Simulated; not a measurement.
# KF (Pm-3m): phonons and vibrational spectra

Wanted: phonon frequencies of KF (Pm-3m) and what follows from them.

Calculated with an electronic-structure code; DFT LDA, scalar-relativistic, plane waves, PAW; PAW set soft_1.

Most raw output is cut from this account.

## (1) The starting structure

It takes space group Pm-3m (No. 221, cubic). The conventional cell has a = 3.259 Å, b = 3.259 Å, c = 3.259 Å, α = 90.00°, β = 90.00°, γ = 90.00°. Nearest to K lie 8 F at 2.82 Å. F has 8 K at 2.82 Å nearest. Farther neighbours and most contacts between anions are not listed.

## (2) Bringing the structure to rest

The cell and atoms are relaxed, since residual forces and stress would shift the frequencies.

Input file input.yaml:

```yaml
crystal:
  lattice:
    - [3.258955, 0.0, 0.0]
    - [0.0, 3.258955, 0.0]
    - [0.0, 0.0, 3.258955]
  atoms:
    - { symbol: K, position: [0.0, 0.0, 0.0] }
    - { symbol: F, position: [0.5, 0.5, 0.5] }
kpoints:
  mp_grid: { grid: [8, 8, 8] }
hamiltonian:
  xc: lda
  pseudopotentials: { kind: paw, paw: { folder: soft_1 }, xc_functional: pbe }
scf:
  occupations: { method: gaussian, width: 0.02 }
output:
  forces: true
  stress: true
  eigenvalues: true
relax:
  adjacent_minimum: "off"
  f_tol: 0.005
  max_steps: 80
  cell: { stress_tol: 0.05 }
```

Launch:

```
$ dft run input.yaml --threads 4 --pin off --max-ram 10240MiB --backend cpu --events-out ev --progress --plain --runs-dir out
```

Elapsed: 1.7 s, on 4 threads of Arm Neoverse V2, shared host; peak memory 0.34 GiB.

The steps of the relaxation:

```tsv
step	energy less that of the first step (eV)	largest force component (eV/Å)	pressure (GPa)	volume (Å³)
1	0.0000	0.0000	-5.75	34.61
2	-0.1155	0.0000	-0.50	29.79
3	-0.1167	0.0000	0.17	29.40
4	-0.1166	0.0000	0.00	29.50
5*	-0.1124	0.0000	-0.34	29.50
6	-0.1130	0.0000	0.02	29.31
7*	-0.1124	0.0000	0.00	29.31
```

Relaxation steps marked * repeat the geometry before them on a plane-wave basis chosen anew for their cell, so energy and pressure can jump there.

Forces are held to the 48 operations that the run works with; a distortion that breaks them can't arise in this run.

```tsv
conventional cell, symmetrised	before	after	change
a (Å)	3.259	3.083	-5.4 %
b (Å)	3.259	3.083	-5.4 %
c (Å)	3.259	3.083	-5.4 %
volume (Å³/atom)	17.31	14.65	-15.3 %
```

The relaxed structure:

```cif
data_structure
_symmetry_space_group_name_H-M 'P 1'
_symmetry_Int_Tables_number 1
_cell_length_a 3.0832
_cell_length_b 3.0832
_cell_length_c 3.0832
_cell_angle_alpha 90.000
_cell_angle_beta 90.000
_cell_angle_gamma 90.000
_cell_volume 29.31
loop_
_atom_site_label
_atom_site_type_symbol
_atom_site_fract_x
_atom_site_fract_y
_atom_site_fract_z
_atom_site_occupancy
K1 K 0.00000 0.00000 0.00000 1
F2 F 0.50000 0.50000 0.50000 1
```

Numbers from this step:

* pressure: -2.44e-4 GPa
* gap on the k-mesh: 7.220 eV
* volume per atom: 14.65 Å³
* direct gap on mesh: 7.222 eV

In this step the volume went from 17.31 to 14.65 Å³/atom.

## (3) Bringing the structure to rest

The relaxation is repeated from its end on the same settings, as a check that it has come to rest.

input.yaml, the sections that differ from step 2:

```yaml
crystal:
  lattice:
    - [3.0831865733, 0.0, 0.0]
    - [0.0, 3.0831865733, 0.0]
    - [0.0, 0.0, 3.0831865733]
  atoms:
    - { symbol: K, position: [0.0, 0.0, 0.0] }
    - { symbol: F, position: [0.5, 0.5, 0.5] }
output:
  forces: true
  stress: true
  eigenvalues: true
  write_density: true
  write_potential: true
  elf: true
  volumetric_format: npy
# kpoints, hamiltonian, scf, relax: as in step 2
```

The job ended after 0.59 s (4 threads; peak memory 0.34 GiB; 1.8 s of CPU time).

Little changed from the start: no atom moved by 0.005 Å and no cell edge by 0.1 %.

Numbers from this step:

* pressure: -2.48e-4 GPa

In this step the volume went from 14.65 to 14.65 Å³/atom.

## (4) Tight relaxation

Phonons need a cell at rest on their own settings, so the relaxation is repeated with tight tolerances on forces and stress, using the mesh and the filling of the phonon run that follows.

Changes to input.yaml since step 3:

```diff
@@ -14,3 +14,3 @@
 scf:
-  occupations: { method: gaussian, width: 0.02 }
+  occupations: { method: fixed }
 output:
@@ -25,4 +25,4 @@
   adjacent_minimum: "off"
-  f_tol: 0.005
-  max_steps: 80
-  cell: { stress_tol: 0.05 }
+  f_tol: 0.001
+  max_steps: 60
+  cell: { stress_tol: 0.01 }
```

Wall time 0.6 s (4 threads); peak memory 0.33 GiB; 1.9 s of CPU time.

Little changed from the start: no atom moved by 0.005 Å and no cell edge by 0.1 %.

Numbers from this step:

* pressure: -2.47e-4 GPa

Electrostatic potential energy in the ac plane at fractional y = 0.000, with atoms of K within 0.2 Å of it. With pseudopotentials it is smooth inside the atoms' cores, unlike the true potential.

Values in eV, 16 rows by 16 columns:
```
-42 -42 -38 -28 -13  -1   5   7   7   7   5  -1 -13 -28 -38 -42
-39 -38 -32 -21  -8   2   6   7   8   7   6   2  -8 -21 -32 -38
-30 -28 -21 -11  -1   5   7   8   8   8   7   5  -1 -11 -21 -28
-15 -13  -8  -1   4   7   8   9   9   9   8   7   4  -1  -8 -13
 -2  -1   2   5   7   8   9  10  10  10   9   8   7   5   2  -1
  5   5   6   7   8   9  10  11  11  11  10   9   8   7   6   5
  7   7   7   8   9  10  11  11  11  11  11  10   9   8   7   7
  7   7   8   8   9  10  11  11  11  11  11  10   9   8   8   7
  7   7   7   8   9  10  11  11  11  11  11  10   9   8   7   7
  5   5   6   7   8   9  10  11  11  11  10   9   8   7   6   5
 -2  -1   2   5   7   8   9  10  10  10   9   8   7   5   2  -1
-15 -13  -8  -1   4   7   8   9   9   9   8   7   4  -1  -8 -13
-30 -28 -21 -11  -1   5   7   8   8   8   7   5  -1 -11 -21 -28
-39 -38 -32 -21  -8   2   6   7   8   7   6   2  -8 -21 -32 -38
-42 -42 -38 -28 -13  -1   5   7   7   7   5  -1 -13 -28 -38 -42
-42 -42 -39 -30 -15  -2   5   7   7   7   5  -2 -15 -30 -39 -42
```
Columns run along a (3.1 Å; values clipped at the 3rd and 97th percentile), rows up along c (3.1 Å). Atoms in or near the plane, at fractional coordinates: K at (0.00, 0.00).

Valence density in the ac plane at fractional y = 0.000, with atoms of K within 0.2 Å of it. It is the smooth field of the valence electrons, not physical close to the nuclei.

Values in e/Å³, 16 rows by 16 columns:
```
4.3 4.2 3.6 2.4 1.2 0.5 0.2 0.1 0.1 0.1 0.2 0.5 1.2 2.4 3.6 4.2
3.9 3.6 2.9 1.8 0.9 0.4 0.1 0.1 0.0 0.1 0.1 0.4 0.9 1.8 2.9 3.6
2.6 2.4 1.8 1.1 0.5 0.2 0.1 0.1 0.0 0.1 0.1 0.2 0.5 1.1 1.8 2.4
1.3 1.2 0.9 0.5 0.3 0.1 0.1 0.0 0.0 0.0 0.1 0.1 0.3 0.5 0.9 1.2
0.5 0.5 0.4 0.2 0.1 0.1 0.1 0.0 0.0 0.0 0.1 0.1 0.1 0.2 0.4 0.5
0.2 0.2 0.1 0.1 0.1 0.1 0.0 0.0 0.0 0.0 0.0 0.1 0.1 0.1 0.1 0.2
0.1 0.1 0.1 0.1 0.0 0.0 0.0 0.0 0.1 0.0 0.0 0.0 0.0 0.1 0.1 0.1
0.1 0.1 0.0 0.0 0.0 0.0 0.0 0.1 0.1 0.1 0.0 0.0 0.0 0.0 0.0 0.1
0.1 0.1 0.1 0.1 0.0 0.0 0.0 0.0 0.1 0.0 0.0 0.0 0.0 0.1 0.1 0.1
0.2 0.2 0.1 0.1 0.1 0.1 0.0 0.0 0.0 0.0 0.0 0.1 0.1 0.1 0.1 0.2
0.5 0.5 0.4 0.2 0.1 0.1 0.1 0.0 0.0 0.0 0.1 0.1 0.1 0.2 0.4 0.5
1.3 1.2 0.9 0.5 0.3 0.1 0.1 0.0 0.0 0.0 0.1 0.1 0.3 0.5 0.9 1.2
2.6 2.4 1.8 1.1 0.5 0.2 0.1 0.1 0.0 0.1 0.1 0.2 0.5 1.1 1.8 2.4
3.9 3.6 2.9 1.8 0.9 0.4 0.1 0.1 0.0 0.1 0.1 0.4 0.9 1.8 2.9 3.6
4.3 4.2 3.6 2.4 1.2 0.5 0.2 0.1 0.1 0.1 0.2 0.5 1.2 2.4 3.6 4.2
4.2 4.3 3.9 2.6 1.3 0.5 0.2 0.1 0.1 0.1 0.2 0.5 1.3 2.6 3.9 4.3
```
Columns run along a (3.1 Å), rows up along c (3.1 Å). Atoms in or near the plane, at fractional coordinates: K at (0.00, 0.00).

ELF in the ac plane at fractional y = 0.000, with atoms of K within 0.2 Å of it. It is the smooth field of the valence electrons, not physical close to the nuclei.

Ten even steps from '0' (0.01) to '9' (0.88):
```
7899983000389998
9999972000279999
9999841000148999
9998510000015899
8874100000001478
4321000000000123
0000000000000000
0000000000000000
0000000000000000
4321000000000123
8874100000001478
9998510000015899
9999841000148999
9999972000279999
7899983000389998
5799984000489997
```
Columns run along a (3.1 Å), rows up along c (3.1 Å). Atoms in or near the plane, at fractional coordinates: K at (0.00, 0.00).

The forces vanish by symmetry and the pressure is 0.000 GPa, within the tolerances set. The cell now holds 14.65 Å³/atom.

## (5) Linear response at the zone centre

The zone centre comes first: it holds the modes that light can see, as far as symmetry allows. The response to a homogeneous field gives the Born charges and the dielectric tensor.

input.yaml, the sections that differ from step 4:

```yaml
output:
  eigenvalues: true
phonons:
  method: dfpt
  dielectric: true
  rigid_motions: translations
# crystal, kpoints, hamiltonian, scf: as in step 4
# relax: removed
```

Elapsed: 2.4 s, on 4 threads; peak memory 0.43 GiB.

This step gave:

* sum-rule residual before enforcement: 5.95e-5 eV/Å²
* miss of the charge sum rule: 1.90e-7 e
* point group: m-3m
* highest optical mode at the zone centre (no LO-TO term): 180.8 cm⁻¹
* lowest optical zone-centre mode: 180.8 cm⁻¹
* mean high-frequency dielectric constant: 2.312
* largest Born charge (third of the trace): 1.193 e
* mean static dielectric constant: 8.025
* top of the zone-centre spectrum with the field: 336.8 cm⁻¹

Without the LO-TO term. Patterns of degenerate modes are one choice out of their space. Modes at Γ, with each element's share of the kinetic energy:

```tsv
mode	frequency (cm⁻¹)	symmetry	K %	F %
1	0.0	acoustic	67	33
2	0.0	acoustic	67	33
3	0.0	acoustic	67	33
4	180.8	T1u	33	67
5	180.8	T1u	33	67
6	180.8	T1u	33	67
```

Displacements in mode 5 (180.8 cm⁻¹), the largest set to 1:
```
K1   0.00  0.19 -0.49
F2   0.00 -0.40  1.00
```

Optical modes at the zone centre, without and with the macroscopic field of the longitudinal modes; each column is sorted by frequency, so a row need not hold one and the same mode. Modes with and without the field, by row:

```tsv
rank among optical modes	no field (cm⁻¹)	q along (1, 0, 0) (cm⁻¹)
1	180.8	180.8
2	180.8	180.8
3	180.8	336.8
```

Born charge (rows field, columns displacement) (e), principal values of the symmetric part by kind of site:

```tsv
atom	atoms with these values	low	middle	high	mean
K1	1	1.19	1.19	1.19	1.19
F2	1	-1.19	-1.19	-1.19	-1.19
```

In full for K1:

```
1.19 0.00 0.00
0.00 1.19 0.00
0.00 0.00 1.19
```

High-frequency dielectric tensor:

```
2.31 0.00 0.00
0.00 2.31 0.00
0.00 0.00 2.31
```

Static dielectric tensor (ions relaxed, fixed cell):

```
8.02 0.00 0.00
0.00 8.02 0.00
0.00 0.00 8.02
```

Transverse modes. Lines of the infrared spectrum (strongest = 100):

```tsv
position (cm⁻¹)	label	relative intensity
181	T1u	100
```

Before it was imposed, the acoustic sum rule was missed by 5.9e-5 eV/Å² and the charge sum rule by 1.9e-7 e. Small misses are needed for a sound result but don't prove that mesh and cutoff are converged. The lowest optical mode is real, 181 cm⁻¹.

## (6) The dispersion

Stability and thermal properties need the whole zone. Linear response on a 4×4×4 q mesh gives force constants as far as a supercell of that size would, and the tensors from the zone-centre run are typed in so that the long-range dipole term is interpolated apart.

input.yaml, the sections that differ from step 5:

```yaml
phonons:
  method: dfpt
  qmesh: [4, 4, 4]
  temperatures: { t_max: 1000, t_step: 50 }
  qpath:
    path:
      - [[0.0, 0.0, 0.0], [0.0, 0.5, 0.0], [0.5, 0.5, 0.0], [0.0, 0.0, 0.0], [0.5, 0.5, 0.5], [0.0, 0.5, 0.0]]
      - [[0.5, 0.5, 0.5], [0.5, 0.5, 0.0]]
    npoints: 10
  non_analytic_term:
    high_frequency_dielectric_tensor: [[2.312, 0.0, 0.0], [0.0, 2.312, 0.0], [0.0, 0.0, 2.312]]
    born_effective_charges:
      - { species: K, tensor: [[1.1926, 0.0, 0.0], [0.0, 1.1926, 0.0], [0.0, 0.0, 1.1926]] }
      - { species: F, tensor: [[-1.1926, 0.0, 0.0], [0.0, -1.1926, 0.0], [0.0, 0.0, -1.1926]] }
    source: "zone-centre run at this cell"
# crystal, kpoints, hamiltonian, scf, output: as in step 5
```

It took 32 s on 4 threads; peak memory 0.63 GiB; 2.1 min of CPU time.

Numbers from this step:

| Quantity | Value |
| --- | --- |
| sum-rule residual before enforcement | 6.59e-5 eV/Å² |
| lowest frequency on the path | 0 cm⁻¹ |
| highest frequency on the path or at a solved wavevector | 336.9 cm⁻¹ |
| mean frequency | 175.6 cm⁻¹ |
| Debye temperature (second moment) | 344 K |
| logarithmic mean frequency | 164.2 cm⁻¹ |
| lowest mode on the q mesh (acoustic modes at Γ apart) | 56.95 cm⁻¹ |
| zero-point energy per atom | 32.66 meV |
| heat capacity at 300 K | 23.39 J/(mol atoms K) |
| vibrational entropy at 300 K | 31.69 J/(mol atoms K) |

Frequencies (cm⁻¹) solved at each irreducible wavevector; negative means imaginary. Frequencies by wavevector, by row:

```tsv
q in reciprocal lattice units	star	mode 1	mode 2	mode 3	mode 4	mode 5	mode 6
0 0 0	1	0	0	0	180.8	180.8	180.8
0 0 0.25	6	57	57	151.4	170.1	170.1	324.3
0 0 -0.5	3	87	87	155.4	155.4	234.5	295.3
0 0.25 0.25	12	66.1	131.4	159.9	164.3	207.6	281.9
0 0.25 -0.5	12	78	147.1	150.8	193.7	214.5	261.1
0 -0.5 -0.5	3	67.9	138.2	182.8	182.8	231.1	231.1
0.25 0.25 0.25	8	134.2	134.2	164.1	202	202	250
0.25 0.25 -0.5	12	136.6	147.4	188.4	196.3	201.7	244
0.25 -0.5 -0.5	6	133.2	178.3	178.3	193.6	230	230
-0.5 -0.5 -0.5	1	172.5	172.5	172.5	229.8	229.8	229.8
```

Interpolated from a 4×4×4 q mesh, with the LO-TO term (at Γ the limit along the path; where Γ stands inside the path, tables give the limit on arrival). Phonon branches along the path, in cm⁻¹:

```tsv
point	branch 1	branch 2	branch 3	branch 4	branch 5	branch 6
Γ	0	0	0	181	181	337
halfway	57	57	151	170	170	324
X	87	87	155	155	234	295
halfway	78	147	151	194	214	261
M	68	138	183	183	231	231
halfway	66	131	160	164	208	282
Γ	0	0	0	181	181	337
halfway	134	134	164	202	202	250
R	172	172	172	230	230	230
halfway	137	147	188	196	202	244
X	87	87	155	155	234	295
jump to R	172	172	172	230	230	230
halfway	133	178	178	194	230	230
M	68	138	183	183	231	231
```

Tetrahedra on a 20×20×20 mesh, mean over bins of 5 cm-1. Interpolated from a 4×4×4 q mesh. The phonon density of states by wavenumber; read off at these points:

```tsv
wavenumber (cm⁻¹)	phonon density of states (1/cm⁻¹/cell)
2	1.0e-5
12	1.3e-4
22	4.4e-4
28	7.1e-4
38	0.00172
48	0.00291
58	0.00485
68	0.00906
72	0.0190
82	0.0239
92	0.0187
102	0.0168
112	0.0158
122	0.0161
128	0.0158
138	0.0174
148	0.0291
158	0.0470
168	0.0471
172	0.0590
178	0.0635
182	0.0562
192	0.0538
202	0.0250
212	0.0336
218	0.0295
228	0.0362
238	0.0167
248	0.0117
258	0.01
268	0.00923
272	0.00899
282	0.00866
292	0.00843
302	0.00601
312	0.00457
318	0.00396
328	0.00262
338	1.1e-4
```

The partial phonon density of states has structure finer than the step of the table below, so its rows give means over 20 cm⁻¹, whole bins alone (the curve runs from -10 to 356 cm⁻¹). Peaks (cm⁻¹: height): F 183.6: 0.0278, 229.7: 0.0345; K 77.6: 0.0225, 107.5: 0.0200, 126.0: 0.0180, 137.5: 0.0181, 179.0: 0.0367.

Phonopy on the run's constants, 19x19x19 mesh, Gaussian sigma 2.6 cm-1. Interpolated from a 4×4×4 q mesh. The partial phonon density of states by wavenumber; means over each step; values in 1/cm⁻¹/cell:

```tsv
wavenumber (cm⁻¹)	F	K
0	1.3e-5	2.7e-5
20	1.4e-4	3.0e-4
40	6.6e-4	0.00158
60	0.00137	0.00514
80	0.00212	0.0195
100	0.00180	0.0162
120	0.00147	0.0136
140	0.00635	0.0147
160	0.0238	0.0205
180	0.0267	0.0303
200	0.0200	0.0144
220	0.0235	0.00778
240	0.0176	0.00113
260	0.00884	8.2e-4
280	0.00748	0.00119
300	0.00529	0.00136
320	0.00260	0.00105
340	3.9e-4	1.8e-4
```

Second derivatives of the energy by pair, one row for each kind of neighbour of each atom listed. Each entry sums the pair over the periodic images of the supercell that the q mesh stands for, and in a polar crystal it holds the long-range dipole part too. Force constants by pair, by row:

```tsv
atom	neighbour	distance (Å)	third of the trace (eV/Å²)	along the pair's line (eV/Å²)
K1	itself	0	3.538	–
K1	F	2.67	-0.3228	-0.3512
K1	K	3.083	-0.1346	-1.13
K1	K	4.36	-0.019	-0.2372
K1	F	5.113	0.0173	0.1528
K1	K	5.34	-0.0273	-0.1355
K1	K	6.166	-0.0298	-0.1842
K1	F	6.72	0.0191	0.062
K1	K	6.894	-0.0191	-0.0698
F2	itself	0	3.039	–
F2	K	2.67	-0.3228	-0.3512
F2	F	3.083	-0.0588	-0.6562
F2	F	4.36	-0.0022	-0.1867
F2	K	5.113	0.0173	0.1528
F2	F	5.34	-0.0501	-0.1902
F2	F	6.166	-0.0235	-0.1657
F2	K	6.72	0.0191	0.062
F2	F	6.894	-0.0162	-0.0653
```

Harmonic thermodynamic functions per atom, from the density of states. Interpolated from a 4×4×4 q mesh. Thermodynamic functions, by row:

```tsv
T (K)	F_vib (meV/atom)	S (J/mol-atom/K)	C_V (J/mol-atom/K)
0	32.66	0	0
50	32.33	2.338	5.74
100	29.34	9.485	15.09
200	12.37	22.52	21.66
300	-15.99	31.69	23.39
400	-52.53	38.52	24.05
500	-95.36	43.93	24.36
600	-143.3	48.39	24.54
700	-195.4	52.18	24.64
800	-251.2	55.47	24.71
900	-310.3	58.39	24.76
1000	-372.2	61	24.8
```

Harmonic mean-square displacement, third of the trace. Interpolated from a 4×4×4 q mesh. Mean square displacements, by row:

```tsv
T (K)	K1 U_eq (Å²)	F2 U_eq (Å²)
0	0.00341	0.0048
100	0.00568	0.00634
300	0.01451	0.0141
600	0.0285	0.02715
```

Symmetry leaves 10 wavevectors to solve. The lowest mode among them, the acoustic zeros apart, lies at q = (0, 0, 0.25) and is real, 57.0 cm⁻¹.

## (7) Finite displacements in a supercell

Finite displacements in a 2×2×2 supercell give force constants from forces alone. They are exact at the wavevectors that the supercell holds, where they check the linear-response result.

Changes to input.yaml since step 6:

```diff
@@ -18,4 +18,4 @@
 phonons:
-  method: dfpt
-  qmesh: [4, 4, 4]
+  method: fd
+  supercell: [2, 2, 2]
   temperatures: { t_max: 1000, t_step: 50 }
```

Elapsed: 11 s, on 4 threads; peak memory 0.84 GiB; 40 s of CPU time.

This step gave:

```yaml
atoms_in_the_supercell: 16
sum_rule_residual_before_enforcement: 2.09e-4 eV/Å²
```

Interpolated from a 2×2×2 supercell, rough between the solved points, with the LO-TO term (at Γ the limit along the path; where Γ stands inside the path, tables give the limit on arrival). Phonon branches along the path, in cm⁻¹:

```tsv
point	branch 1	branch 2	branch 3	branch 4	branch 5	branch 6
Γ	0	0	0	181	181	337
halfway	56	56	150	170	170	325
X	87	87	155	155	234	295
halfway	78	147	150	195	213	260
M	68	138	183	183	231	231
halfway	66	129	160	162	211	282
Γ	0	0	0	181	181	337
halfway	129	129	166	200	200	253
R	172	172	172	230	230	230
halfway	135	146	184	191	208	244
X	87	87	155	155	234	295
jump to R	172	172	172	230	230	230
halfway	132	177	177	190	230	230
M	68	138	183	183	231	231
```

Tetrahedra on a 20×20×20 mesh, mean over bins of 5 cm-1. Interpolated from a 2×2×2 supercell, rough between the solved points. Phonon density of states against wavenumber; read off at these points:

```tsv
wavenumber (cm⁻¹)	phonon density of states (1/cm⁻¹/cell)
2	1.0e-5
12	1.4e-4
28	7.9e-4
38	0.00186
48	0.00314
62	0.00689
72	0.0201
82	0.0246
92	0.0191
108	0.0164
118	0.0159
128	0.0158
142	0.0234
152	0.0346
162	0.0469
178	0.0642
188	0.0536
198	0.0273
212	0.0345
222	0.0269
232	0.0375
248	0.0120
258	0.0101
268	0.00924
278	0.00875
292	0.00837
302	0.00608
312	0.00465
328	0.00264
338	1.0e-4
```

At Γ the two methods differ by at most 0.0 cm⁻¹.

## (8) What came out

| Item | Value |
| --- | --- |
| space group after relaxation (within 0.01 Å) | Pm-3m |
| volume per atom | 14.7 Å³ |
| gap on the k-mesh | 7.22 eV |
| highest optical mode at the zone centre (no LO-TO term) | 181 cm⁻¹ |
| top of the zone-centre spectrum with the field | 337 cm⁻¹ |
| lowest optical zone-centre mode | 181 cm⁻¹ |
| mean high-frequency dielectric constant | 2.31 |
| mean static dielectric constant | 8.02 |
| largest Born charge (third of the trace) | 1.19 e |
| lowest mode on the q mesh (acoustic modes at Γ apart) | 57.0 cm⁻¹ |
| highest frequency on the path or at a solved wavevector | 337 cm⁻¹ |
| zero-point energy per atom | 32.7 meV |
| heat capacity at 300 K | 23.4 J/(mol atoms K) |
| vibrational entropy at 300 K | 31.7 J/(mol atoms K) |
| Debye temperature (second moment) | 344 K |
| imaginary modes on the 4×4×4 q mesh | none |

**Reading.** The structure is a minimum as far as tested: no mode is imaginary at the 10 irreducible wavevectors of the 4×4×4 mesh, and the softest away from the acoustic zeros lies at 57 cm⁻¹. Without the field, the optical modes at Γ form one degenerate level at 181 cm⁻¹. The highest mode in this list at Γ, 180.8 cm⁻¹, has its largest share on F (67 % of the kinetic energy). With the macroscopic field of the longitudinal modes the top of the zone-centre spectrum lies at 337 cm⁻¹, against 181 cm⁻¹ without it. Lattice motion raises the mean dielectric constant from 2.312 to 8.025. The strongest infrared line is at 181 cm⁻¹. Finite displacements and linear response differ by 0.0 cm⁻¹ in the highest zone-centre mode. The PAW files were made for PBE and serve the other functionals too. These are harmonic frequencies at zero temperature: anharmonic shifts, linewidths and thermal expansion are left out.

[Logs are printed without paths, hosts, clocks, repeated set-up lines and the standing remarks that a program may print on its own settings, such as how far it seeks lower states.]

[Hosts, paths, dates, database ids (printed as entryN), source tags and the programs' standing remarks are cut or masked in the printed files.]
